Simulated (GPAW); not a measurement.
**Core-hole calculation of the V K edge in VInO4 (Cmcm)**

Aim: the near-edge shape at the V K edge of VInO4 (Cmcm), and what the core hole does to it.

Program: GPAW 26.7.0. Level of theory: X-ray absorption from dipole matrix elements to empty bands, plane-wave PAW LDA+U. Results are calculated unless marked as measured.

### Step 1. The structure

It takes space group Cmcm (No. 63, orthorhombic). The conventional cell has a = 5.765 Å, b = 8.542 Å, c = 6.592 Å, α = 90.00°, β = 90.00°, γ = 90.00°. Nearest to In lie 6 O at 2.16 Å. Nearest to V lie 4 O at 1.67 to 1.79 Å. Nearest to O lie 1 V at 1.79 Å and 2 In at 2.16 Å. Nearest to O lie 1 V at 1.67 Å and 1 In at 2.16 Å. Farther neighbours and most contacts between anions are not listed.

As a file:

```cif
data_structure
_symmetry_space_group_name_H-M 'Cmcm'
_symmetry_Int_Tables_number 63
_cell_length_a 5.7650
_cell_length_b 8.5420
_cell_length_c 6.5920
_cell_angle_alpha 90.000
_cell_angle_beta 90.000
_cell_angle_gamma 90.000
_cell_volume 324.62
loop_
_atom_site_label
_atom_site_type_symbol
_atom_site_symmetry_multiplicity
_atom_site_Wyckoff_symbol
_atom_site_fract_x
_atom_site_fract_y
_atom_site_fract_z
_atom_site_occupancy
In1 In 4 a 0.00000 0.00000 0.50000 1
V1 V 4 c 0.50000 0.13742 0.75000 1
O1 O 8 g 0.24070 0.97870 0.25000 1
O2 O 8 f 0.50000 0.75030 0.45660 1
```

### Step 2. Ground state of the crystal

The ground state comes first: it tells whether the system has a gap, which decides how the excited electron is treated.

scf.py reads:

```python
import numpy as np
from ase import Atoms
from ase.parallel import parprint, paropen
from gpaw import GPAW, PW, FermiDirac, Mixer, MixerDif, setup_paths
from gpaw.test import gen
setup_paths.insert(0, '.')
gen('V', name='nch1s', xcname='LDA', corehole=(1, 0, 0), write_xml=True)
from gpaw.mpi import world
world.barrier()

atoms = Atoms('In2V2O8',
    cell=[[2.8825, -4.271, 0],
     [2.8825, 4.271, 0],
     [0, 0, 6.592]],
    scaled_positions=[[0, 0, 0.5],
     [0, 0, 0],
     [0.36258, 0.63742, 0.75],
     [0.63742, 0.36258, 0.25],
     [0.262, 0.2194, 0.25],
     [0.738, 0.7806, 0.75],
     [0.2194, 0.262, 0.75],
     [0.7806, 0.738, 0.25],
     [0.7497, 0.2503, 0.4566],
     [0.2503, 0.7497, 0.9566],
     [0.2503, 0.7497, 0.5434],
     [0.7497, 0.2503, 0.0434]],
    magmoms=[0.0, 0.0, 2.0, -2.0, 0.0, 0.0, 0.0, 0.0, 0.0, 0.0, 0.0, 0.0],
    pbc=True)
atoms.calc = calc = GPAW(legacy_gpaw=True, mode=PW(500, force_complex_dtype=True), xc='LDA', setups={'V': ':d,4', 2: 'nch1s:d,4'},
    kpts={'size': (3, 3, 2), 'gamma': True}, occupations=FermiDirac(0.05),
    charge=0, mixer=MixerDif(0.05, 8, 50), maxiter=150,
    convergence={'density': 0.0001, 'eigenstates': 1e-6}, txt='scf.txt')
energy = atoms.get_potential_energy() + calc.get_reference_energy()
ef = calc.get_fermi_level()
out = dict(energy=energy, fermi=ef, forces=atoms.get_forces().tolist(), magmoms=atoms.get_magnetic_moments().tolist())
parprint(f'all-electron energy {energy:.4f} eV, Fermi level {ef:.4f} eV')
ev = np.array([[calc.get_eigenvalues(k, s) for k in range(len(calc.get_ibz_k_points()))] for s in range(calc.get_number_of_spins())])
out['homo'], out['lumo'], out['counts'] = ev[ev < ef].max(), ev[ev > ef].min(), sorted(set((ev < ef).sum((0, 2)).tolist()))
out['filled'] = (ev[:, 0] < ef).sum(1).tolist()
import json
with paropen('out.json', 'w') as f:
    json.dump(out, f)
```

Launch:

```bash
$ OMP_NUM_THREADS=1 mpirun -n 4 gpaw python scf.py
```

Numbers of over 12 decimals in the logs are rounded to 6 here.

Log:

```text
Input parameters:
  convergence: {density: 0.0001,
                eigenstates: 1e-06}
  kpts: {gamma: True,
         size: (3, 3, 2)}
  maxiter: 150
  mixer: {backend: pulay,
          beta: 0.05,
          method: difference,
          nmaxold: 8,
          weight: 50}
  mode: {ecut: 500.0,
         force_complex_dtype: True,
         name: pw}
  occupations: {fixmagmom: False,
                name: fermi-dirac,
                width: 0.05}
  setups: {2: nch1s:d,4,
           V: :d,4}

Initialize ...

[... PAW data sets ...]

Reference energy: -387427.049059  # eV

Spin-polarized calculation.
Initial magnetic moment: 0.000000

[... convergence settings ...]
Symmetries present (total): 2
  [... symmetry matrices ...]

18 k-points: 3 x 3 x 2 Monkhorst-Pack grid + [0.000000,0.000000,1/4]
8 k-points in the irreducible part of the Brillouin zone
       k-points in crystal coordinates                weights
   0:     0.00000000    0.00000000    0.00000000          1/18
   1:     0.00000000    0.00000000    0.50000000          1/18
   2:     0.33333333   -0.33333333    0.00000000          2/18
   3:     0.33333333   -0.33333333    0.50000000          2/18
   4:     0.33333333    0.00000000    0.00000000          4/18
   5:     0.33333333    0.00000000    0.50000000          4/18
   6:     0.33333333    0.33333333    0.00000000          2/18
   7:     0.33333333    0.33333333    0.50000000          2/18

Wave functions: Plane wave expansion
  Cutoff energy: 500.000 eV
  Number of coefficients (min, max): 4094, 4145
  Pulay-stress correction: 0.000000 eV/Ang^3 (de/decut=0.000000)
  Using FFTW library
  Wavefunction extrapolation:
    Improved wavefunction reuse through dual PAW basis

Occupation numbers: Fermi-Dirac:
  width: 0.0500  # eV

Eigensolver
   Davidson(niter=2)

Densities:
  Coarse grid: 27*27*35 grid
  Fine grid: 54*54*70 grid
  Total Charge: 0.000000

Density mixing:
  Method: difference
  Backend: pulay
  Linear mixing parameter: 0.05
  old densities: 8
  Width of damping distribution: 1.1
  Damping of long wavelength oscillations: 50

[... Hamiltonian set-up ...]
Number of atoms: 12
Number of atomic orbitals: 76
Number of bands in calculation: 64
Number of valence electrons: 100
Bands to converge: occupied

... initialized

Initializing position-dependent things.

Density initialized from atomic densities
Creating initial wave functions:
  64 bands from LCAO basis set

                 O

                V
            O    O  O

         In
              O
            O      O
               V
         In
              O

Atomic positions and initial magnetic moments

Positions:
   0 In     0.000000    0.000000    3.296000    ( 0.0000,  0.0000,  0.0000)
   1 In     0.000000    0.000000    0.000000    ( 0.0000,  0.0000,  0.0000)
   2 V      2.882500    1.173842    4.944000    ( 0.0000,  0.0000,  2.0000)
   3 V      2.882500   -1.173842    1.648000    ( 0.0000,  0.0000, -2.0000)
   4 O      1.387636   -0.181945    1.648000    ( 0.0000,  0.0000,  0.0000)
   5 O      4.377364    0.181945    4.944000    ( 0.0000,  0.0000,  0.0000)
   6 O      1.387636    0.181945    4.944000    ( 0.0000,  0.0000,  0.0000)
   7 O      4.377364   -0.181945    1.648000    ( 0.0000,  0.0000,  0.0000)
   8 O      2.882500   -2.132937    3.009907    ( 0.0000,  0.0000,  0.0000)
   9 O      2.882500    2.132937    6.305907    ( 0.0000,  0.0000,  0.0000)
  10 O      2.882500    2.132937    3.582093    ( 0.0000,  0.0000,  0.0000)
  11 O      2.882500   -2.132937    0.286093    ( 0.0000,  0.0000,  0.0000)

Unit cell:
           periodic     x           y           z      points  spacing
  1. axis:    yes    2.882500   -4.271000    0.000000    27     0.1770
  2. axis:    yes    2.882500    4.271000    0.000000    27     0.1770
  3. axis:    yes    0.000000    0.000000    6.592000    35     0.1883

  Lengths:   5.152693   5.152693   6.592000
[...]
iter:  19   -86.245306c  -3.85  -3.28    +0.0000
iter:  20   -86.244416c  -4.42  -3.04    +0.0000
iter:  21   -86.244484c  -5.08  -3.76    -0.0000
iter:  22   -86.244528c  -4.89  -3.67    -0.0000
iter:  23   -86.244519c  -6.34c -3.66    +0.0000
iter:  24   -86.244484c  -5.90  -3.76    +0.0000
iter:  25   -86.244484c  -6.93c -4.58c   +0.0000

Converged after 25 iterations.

Dipole moment: (-0.000000, 0.000000, -0.000000) |e|*Ang

Total magnetic moment: (0.000000, 0.000000, 0.000000)
Local magnetic moments:
   0 In ( 0.000000,  0.000000,  0.000000)
   1 In ( 0.000000,  0.000000,  0.000000)
   2 V  ( 0.000000,  0.000000,  0.000004)
   3 V  ( 0.000000,  0.000000, -0.000004)
   4 O  ( 0.000000,  0.000000,  0.000000)
   5 O  ( 0.000000,  0.000000, -0.000000)
   6 O  ( 0.000000,  0.000000, -0.000000)
   7 O  ( 0.000000,  0.000000,  0.000000)
   8 O  ( 0.000000,  0.000000,  0.000001)
   9 O  ( 0.000000,  0.000000, -0.000001)
  10 O  ( 0.000000,  0.000000, -0.000001)
  11 O  ( 0.000000,  0.000000,  0.000001)

Energy contributions relative to reference atoms: (reference = -387427.049059)

Kinetic:        +78.609985
Potential:      -86.391133
External:        +0.000000
XC:             -78.277757
Entropy (-ST):   -0.000000
Local:           -0.185579
SIC:             +0.000000
--------------------------
Free energy:    -86.244484
Extrapolated:   -86.244484

Spin contamination: 0.000008 electrons
Showing only first 2 kpts
                      Up                     Down
 Kpt  Band  Eigenvalues  Occupancy  Eigenvalues  Occupancy
  0    48      2.00957    1.00000      2.00957    1.00000
  0    49      2.21634    1.00000      2.21634    1.00000
  0    50      5.84708    0.00000      5.84708    0.00000
  0    51      5.92804    0.00000      5.92804    0.00000

  1    48      2.07826    1.00000      2.07826    1.00000
  1    49      2.07828    1.00000      2.07828    1.00000
  1    50      6.08680    0.00000      6.08680    0.00000
  1    51      6.08681    0.00000      6.08681    0.00000

Fermi level: 3.53363

Gap: 3.248 eV
Transition (v -> c):
  (s=1, k=0, n=49, [0.00, 0.00, 0.00]) -> (s=0, k=6, n=50, [0.33, 0.33, 0.00])
Direct/indirect transitions are different
Direct gap: 3.384 eV
Transition at: (s=1->0, k=2, n=49, [0.33, -0.33, 0.00])

Forces in eV/Ang:
  0 In    0.00000   -0.00000    0.00000
  1 In    0.00000   -0.00000   -0.00000
  2 V     0.00000    0.34052   -0.00026
  3 V     0.00000   -0.34052    0.00026
  4 O     0.27004   -0.33752    0.00743
  5 O    -0.27004    0.33752   -0.00743
  6 O     0.27004    0.33752   -0.00743
  7 O    -0.27004   -0.33752    0.00743
  8 O     0.00000    0.15835   -0.57957
  9 O     0.00000   -0.15819   -0.58701
 10 O     0.00000   -0.15835    0.57957
 11 O     0.00000    0.15819    0.58701
Scalar-relativistic atomic LDA calculation for V (Vanadium, Z=23)
Core hole in 1s state (1s occupation: 2.0)
600 radial gridpoints.
|------------------------------------------------|
|------------------------------------------------|
[... the atom generator's iteration count ...]

Energy contributions:
-------------------------
Kinetic:     +955.029371
XC:           -43.122236
Potential:  -1858.849044
-------------------------
Total:       -946.941909

state      eigenvalue         ekin         rmax
-----------------------------------------------
1s^2.0 :  -196.597232   257.919670        0.044
2s^2.0 :   -22.085145    45.302139        0.256
2p^6.0 :   -18.478769    44.150141        0.208
3s^2.0 :    -2.565793     9.552670        0.820
3p^6.0 :    -1.615533     8.189495        0.844
3d^3.0 :    -0.197746     4.508086        0.888
4s^2.0 :    -0.178072     0.959169        2.730
4p^0.0 :    -0.056085     0.492748        3.640
-----------------------------------------------
(units: Bohr and Hartree)

Generating PAW setup
Kinetic energy of the core from tauc = 876.584188
Cutoffs:
rc(s)=2.370
rc(p)=2.420
rc(d)=2.210
rc(vbar)=2.310
rc(comp)=2.240
rc(nct)=2.420

Kinetic energy of the core states: 871.344464
Charge: 0.0
Core electrons: 10.0
Valence electrons: 13.0
Pseudo-core charge: 0.000000
Shape function alpha=1.993
Pseudo-electron charge 4.828295
state    eigenvalue         norm
--------------------------------
3s(2) :    -2.565793     0.236428
4s(2) :    -0.178072     1.003464
3p(6) :    -1.615533     0.171625
4p(0) :    -0.056085     0.989693
3d(3) :    -0.197746     0.439587
*d    :     0.802254
--------------------------------

Diagonalizing with gridspacing h=0.050

state   all-electron     PAW
-------------------------------
3s:      -2.565793    -2.566150
3p:      -1.615533    -1.616425
3d:      -0.197746    -0.198316
*f:                    0.067119
-------------------------------
all-electron energy -387513.2935 eV, Fermi level 3.5336 eV
```

It took 37 s on 4 MPI ranks of Intel Xeon Platinum 8559C (Emerald Rapids), shared host; peak memory 0.35 GiB; 2.4 min of CPU time.

The mesh shows a gap of 3.25 eV, so the hole is first treated in a charged cell, without the excited electron.

### Step 3. Spectrum without a core hole, V atom 3

Without a hole the spectrum is the empty density of states of the right symmetry on the absorber, weighted by matrix elements. It needs only the small cell and serves as the baseline. The data set with a hole of occupation 0 only carries the core orbital.

The absorber has 2 O at 1.67 Å and 2 O at 1.79 Å (distorted tetrahedral, site symmetry m2m).

xas.py reads:

```python
import numpy as np
from ase import Atoms
from ase.parallel import parprint, paropen
from gpaw import GPAW, PW, FermiDirac, Mixer, MixerDif, setup_paths
from gpaw.test import gen
setup_paths.insert(0, '.')
gen('V', name='nch1s', xcname='LDA', corehole=(1, 0, 0), write_xml=True)
from gpaw.mpi import world
world.barrier()

atoms = Atoms('In2V2O8',
    cell=[[2.8825, -4.271, 0],
     [2.8825, 4.271, 0],
     [0, 0, 6.592]],
    scaled_positions=[[0, 0, 0.5],
     [0, 0, 0],
     [0.36258, 0.63742, 0.75],
     [0.63742, 0.36258, 0.25],
     [0.262, 0.2194, 0.25],
     [0.738, 0.7806, 0.75],
     [0.2194, 0.262, 0.75],
     [0.7806, 0.738, 0.25],
     [0.7497, 0.2503, 0.4566],
     [0.2503, 0.7497, 0.9566],
     [0.2503, 0.7497, 0.5434],
     [0.7497, 0.2503, 0.0434]],
    magmoms=[0.0, 0.0, 2.0, -2.0, 0.0, 0.0, 0.0, 0.0, 0.0, 0.0, 0.0, 0.0],
    pbc=True)
atoms.calc = calc = GPAW(legacy_gpaw=True, mode=PW(500, force_complex_dtype=True), xc='LDA', setups={'V': ':d,4', 2: 'nch1s:d,4'},
    kpts={'size': (3, 3, 2), 'gamma': True}, occupations=FermiDirac(0.02),
    charge=0, mixer=MixerDif(0.05, 8, 50), maxiter=150,
    convergence={'density': 0.0001, 'eigenstates': 1e-6}, txt='scf.txt')
energy = atoms.get_potential_energy() + calc.get_reference_energy()
ef = calc.get_fermi_level()
out = dict(energy=energy, fermi=ef, forces=atoms.get_forces().tolist(), magmoms=atoms.get_magnetic_moments().tolist())
parprint(f'all-electron energy {energy:.4f} eV, Fermi level {ef:.4f} eV')
ev = np.array([[calc.get_eigenvalues(k, s) for k in range(len(calc.get_ibz_k_points()))] for s in range(calc.get_number_of_spins())])
out['homo'], out['lumo'], out['counts'] = ev[ev < ef].max(), ev[ev > ef].min(), sorted(set((ev < ef).sum((0, 2)).tolist()))
out['filled'] = (ev[:, 0] < ef).sum(1).tolist()

from ase.units import Ha
from gpaw.xas import dipole_matrix_elements
nb = int(calc.get_number_of_electrons() / 2) + 109
top, nb = nb, nb + 8 + nb // 12
nscf = calc.fixed_density(kpts={'size': (3, 3, 3), 'gamma': True}, nbands=nb,
    convergence={'bands': top, 'eigenstates': 5e-3}, maxiter=60, txt='nscf.txt')
cell = atoms.cell.array
ops = [cell.T @ U.T @ np.linalg.inv(cell.T) for U in nscf.wfs.kd.symmetry.op_scc]
filled = [50, 50]  # bands filled in the ground state, by spin
E = np.arange(-25, 34, 0.1)
fwhm = np.interp(E, [4, 25], [1.01, 3.5])
Y, X, zero, highest = 0, 0, 1e9, 1e9
for spin in range(nscf.get_number_of_spins()):
    wfs = nscf.wfs
    mine = wfs.bd.get_slice()  # this rank's bands
    A = dipole_matrix_elements(wfs.setups[2])
    eps = np.zeros((wfs.kd.nibzkpts, nb))
    d = np.zeros((3, A.shape[1], wfs.kd.nibzkpts, nb), complex)
    for kpt in wfs.kpt_u:
        if kpt.s == spin and 2 in kpt.P_ani:
            eps[kpt.k, mine] = kpt.eps_n * Ha
            d[:, :, kpt.k, mine] = (kpt.weight * wfs.nspins / 2) ** 0.5 * np.inner(A, kpt.P_ani[2])
    world.sum(eps)
    world.sum(d)
    T = np.einsum('amkn,bmkn->abkn', d, d.conj()).real
    T = sum(np.einsum('ai,ijkn,bj->abkn', R, T, R) for R in ops) / len(ops)
    empty = np.ones_like(eps, bool) & (np.arange(nb) >= filled[spin])
    zero, highest = min(zero, eps[empty].min()), min(highest, eps[:, top - 1].min())
    lines = [(eps, T, empty)] if spin == 0 else lines + [(eps, T, empty)]
for eps, T, empty in lines:
    f = np.einsum('aakn->akn', T).reshape(3, -1)
    x = eps.ravel() - zero
    w = np.interp(x, E, fwhm) / 2.35482
    g = np.exp(-0.5 * ((E[:, None] - x) / w) ** 2) / (w * (2 * np.pi) ** 0.5)
    Y = Y + (f * empty.ravel()) @ g.T
    X = X + (f * ~empty.ravel()) @ g.T
out.update(E=E.round(2).tolist(), xas=Y.tolist(), xes=X.tolist(), zero=zero, valid=highest - zero, nk=len(eps), nb=nb)
for i in range(0, len(E), 10):
    parprint(f'{E[i]:7.2f}', *(f'{v:10.3e}' for v in Y[:, i]))
import json
with paropen('out.json', 'w') as f:
    json.dump(out, f)
```

Launch:

```bash
$ OMP_NUM_THREADS=1 mpirun -n 4 gpaw python xas.py
```

Log:

```text
Input parameters:
  convergence: {density: 0.0001,
                eigenstates: 1e-06}
  kpts: {gamma: True,
         size: (3, 3, 2)}
  maxiter: 150
  mixer: {backend: pulay,
          beta: 0.05,
          method: difference,
          nmaxold: 8,
          weight: 50}
  mode: {ecut: 500.0,
         force_complex_dtype: True,
         name: pw}
  occupations: {fixmagmom: False,
                name: fermi-dirac,
[...]
3s:      -2.565793    -2.566150
3p:      -1.615533    -1.616425
3d:      -0.197746    -0.198316
*f:                    0.067119
-------------------------------
all-electron energy -387513.2935 eV, Fermi level 2.8564 eV
 -25.00 9.750e-255 9.339e-254 1.283e-254
 -24.00 6.135e-245 5.187e-244 7.612e-245
 -23.00 2.467e-235 1.837e-234 2.889e-235
 -22.00 6.336e-226 4.146e-225 7.017e-226
[...]
32.00  1.222e-06  1.043e-06  1.067e-06
  33.00  1.259e-06  1.076e-06  1.188e-06
[key lines of the parts left out:]
Converged after 25 iterations.
Dipole moment: (-0.000000, 0.000000, -0.000000) |e|*Ang
Free energy:    -86.244484
Fermi level: 2.85641
```

The job ended after 85 s (4 MPI ranks; peak memory 0.43 GiB; 5.7 min of CPU time).

The V K spectrum, V atom 3, no core hole (energy from the lowest empty level; intensity scaled to a mean of 1 over the first 20 eV; polarised curves are means over the symmetry-equivalent atoms):

```
E (eV)  isotropic  ε ∥ x  ε ∥ y  ε ∥ z
  -2.0       0.00   0.00   0.00   0.00
  -1.5       0.00   0.00   0.00   0.00
  -1.0       0.00   0.00   0.00   0.00
  -0.5       0.01   0.00   0.03   0.01
   0.0       0.09   0.02   0.16   0.09
   0.5       0.40   0.12   0.63   0.45
   1.0       1.30   0.62   1.56   1.73
   1.5       2.79   1.57   2.60   4.18
   2.0       2.99   1.63   2.43   4.90
   2.5       1.35   0.63   1.03   2.38
   3.0       0.59   0.30   0.67   0.81
   3.5       0.56   0.31   0.57   0.80
   4.0       0.38   0.23   0.25   0.66
   4.5       0.14   0.12   0.06   0.23
   5.0       0.07   0.07   0.07   0.07
   5.5       0.13   0.08   0.20   0.12
   6.0       0.25   0.16   0.36   0.22
   6.5       0.34   0.29   0.41   0.32
   7.0       0.38   0.40   0.38   0.36
   7.5       0.34   0.38   0.32   0.33
   8.0       0.29   0.28   0.32   0.26
   8.5       0.30   0.28   0.41   0.21
   9.0       0.35   0.37   0.47   0.20
   9.5       0.38   0.46   0.44   0.23
  10.0       0.38   0.48   0.42   0.25
  10.5       0.41   0.51   0.48   0.25
  11.0       0.52   0.65   0.65   0.27
  11.5       0.70   0.92   0.85   0.33
  12.0       0.86   1.19   0.97   0.43
  12.5       0.93   1.25   1.00   0.53
  13.0       0.90   1.10   1.00   0.61
  13.5       0.87   0.89   1.05   0.68
  14.0       0.91   0.82   1.14   0.77
  14.5       1.04   0.93   1.26   0.93
  15.0       1.21   1.13   1.32   1.17
  15.5       1.36   1.33   1.32   1.44
  16.0       1.50   1.49   1.32   1.68
  16.5       1.64   1.68   1.42   1.82
  17.0       1.81   1.95   1.64   1.83
  17.5       1.98   2.29   1.93   1.72
  18.0       2.12   2.62   2.18   1.55
  18.5       2.18   2.89   2.29   1.36
  19.0       2.18   3.04   2.26   1.22
  19.5       2.12   3.07   2.13   1.15
  20.0       2.02   2.97   1.95   1.15
  20.5       1.92   2.76   1.78   1.20
  21.0       1.81   2.50   1.64   1.28
  21.5       1.70   2.23   1.54   1.34
  22.0       1.60   1.96   1.47   1.38
  22.5       1.52   1.72   1.43   1.41
  23.0       1.45   1.50   1.41   1.45
  23.5       1.41   1.32   1.40   1.50
  24.0       1.39   1.19   1.42   1.56
  24.5       1.39   1.11   1.44   1.62
  25.0       1.40   1.08   1.46   1.66
  25.5       1.40   1.08   1.47   1.66
  26.0       1.40   1.10   1.47   1.62
  26.5       1.38   1.14   1.45   1.55
  27.0       1.36   1.20   1.42   1.47
  27.5       1.35   1.26   1.40   1.39
  28.0       1.35   1.34   1.38   1.33
  28.5       1.37   1.42   1.38   1.29
  29.0       1.40   1.51   1.39   1.28
  29.5       1.44   1.60   1.43   1.29
  30.0       1.50   1.69   1.47   1.33
  30.5       1.57   1.78   1.53   1.40
  31.0       1.65   1.86   1.60   1.49
  31.5       1.73   1.93   1.65   1.61
  32.0       1.81   1.99   1.70   1.74
```

Main maxima below 30 eV (height): 1.8 eV (3.22), 7.0 eV (0.38) and 18.7 eV (2.19). A K edge sees empty p states, which here mix into the lowest empty bands, so that weight starts at the zero.

The same matrix elements for filled bands give the V K emission of V atom 3 (ground-state approximation; energy from the lowest empty level, largest value 1):

```
E (eV)  emission
-24.00      0.00
-23.25      0.00
-22.50      0.00
-21.75      0.00
-21.00      0.00
-20.25      0.14
-19.50      0.79
-18.75      0.75
-18.00      0.07
-17.25      0.00
-16.50      0.00
-15.75      0.01
-15.00      0.09
-14.25      0.06
-13.50      0.00
-12.75      0.00
-12.00      0.00
-11.25      0.00
-10.50      0.00
 -9.75      0.00
 -9.00      0.05
 -8.25      0.13
 -7.50      0.10
 -6.75      0.23
 -6.00      0.31
 -5.25      0.53
 -4.50      0.65
 -3.75      0.34
 -3.00      0.06
 -2.25      0.00
 -1.50      0.00
 -0.75      0.00
  0.00      0.00
  0.75      0.00
  1.50      0.00
  2.25      0.00
  3.00      0.00
```

Emission maxima: -19.2 eV (1.00), -14.8 eV (0.10) and -4.6 eV (0.66).

(Part 1 of 3 ends here.)

[Banner, clock and machine lines of the logs are left out without a mark of their own.]

[Logs are printed without paths, hosts, clocks, repeated set-up lines and the standing remarks that a program may print on its own settings, such as how far it seeks lower states.]

[Hosts, paths, dates, database ids (printed as entryN), source tags and the programs' standing remarks are cut or masked in the printed files.]

[Lists of maxima count a maximum above −3 eV only where it reaches 4 % of the highest in the window and stands out from its surroundings by 2 % of it (1.5 % where it reaches 55 %); shoulders and weaker maxima are passed over, and of the rest the first, up to two pre-edge ones and the few strongest are named.]
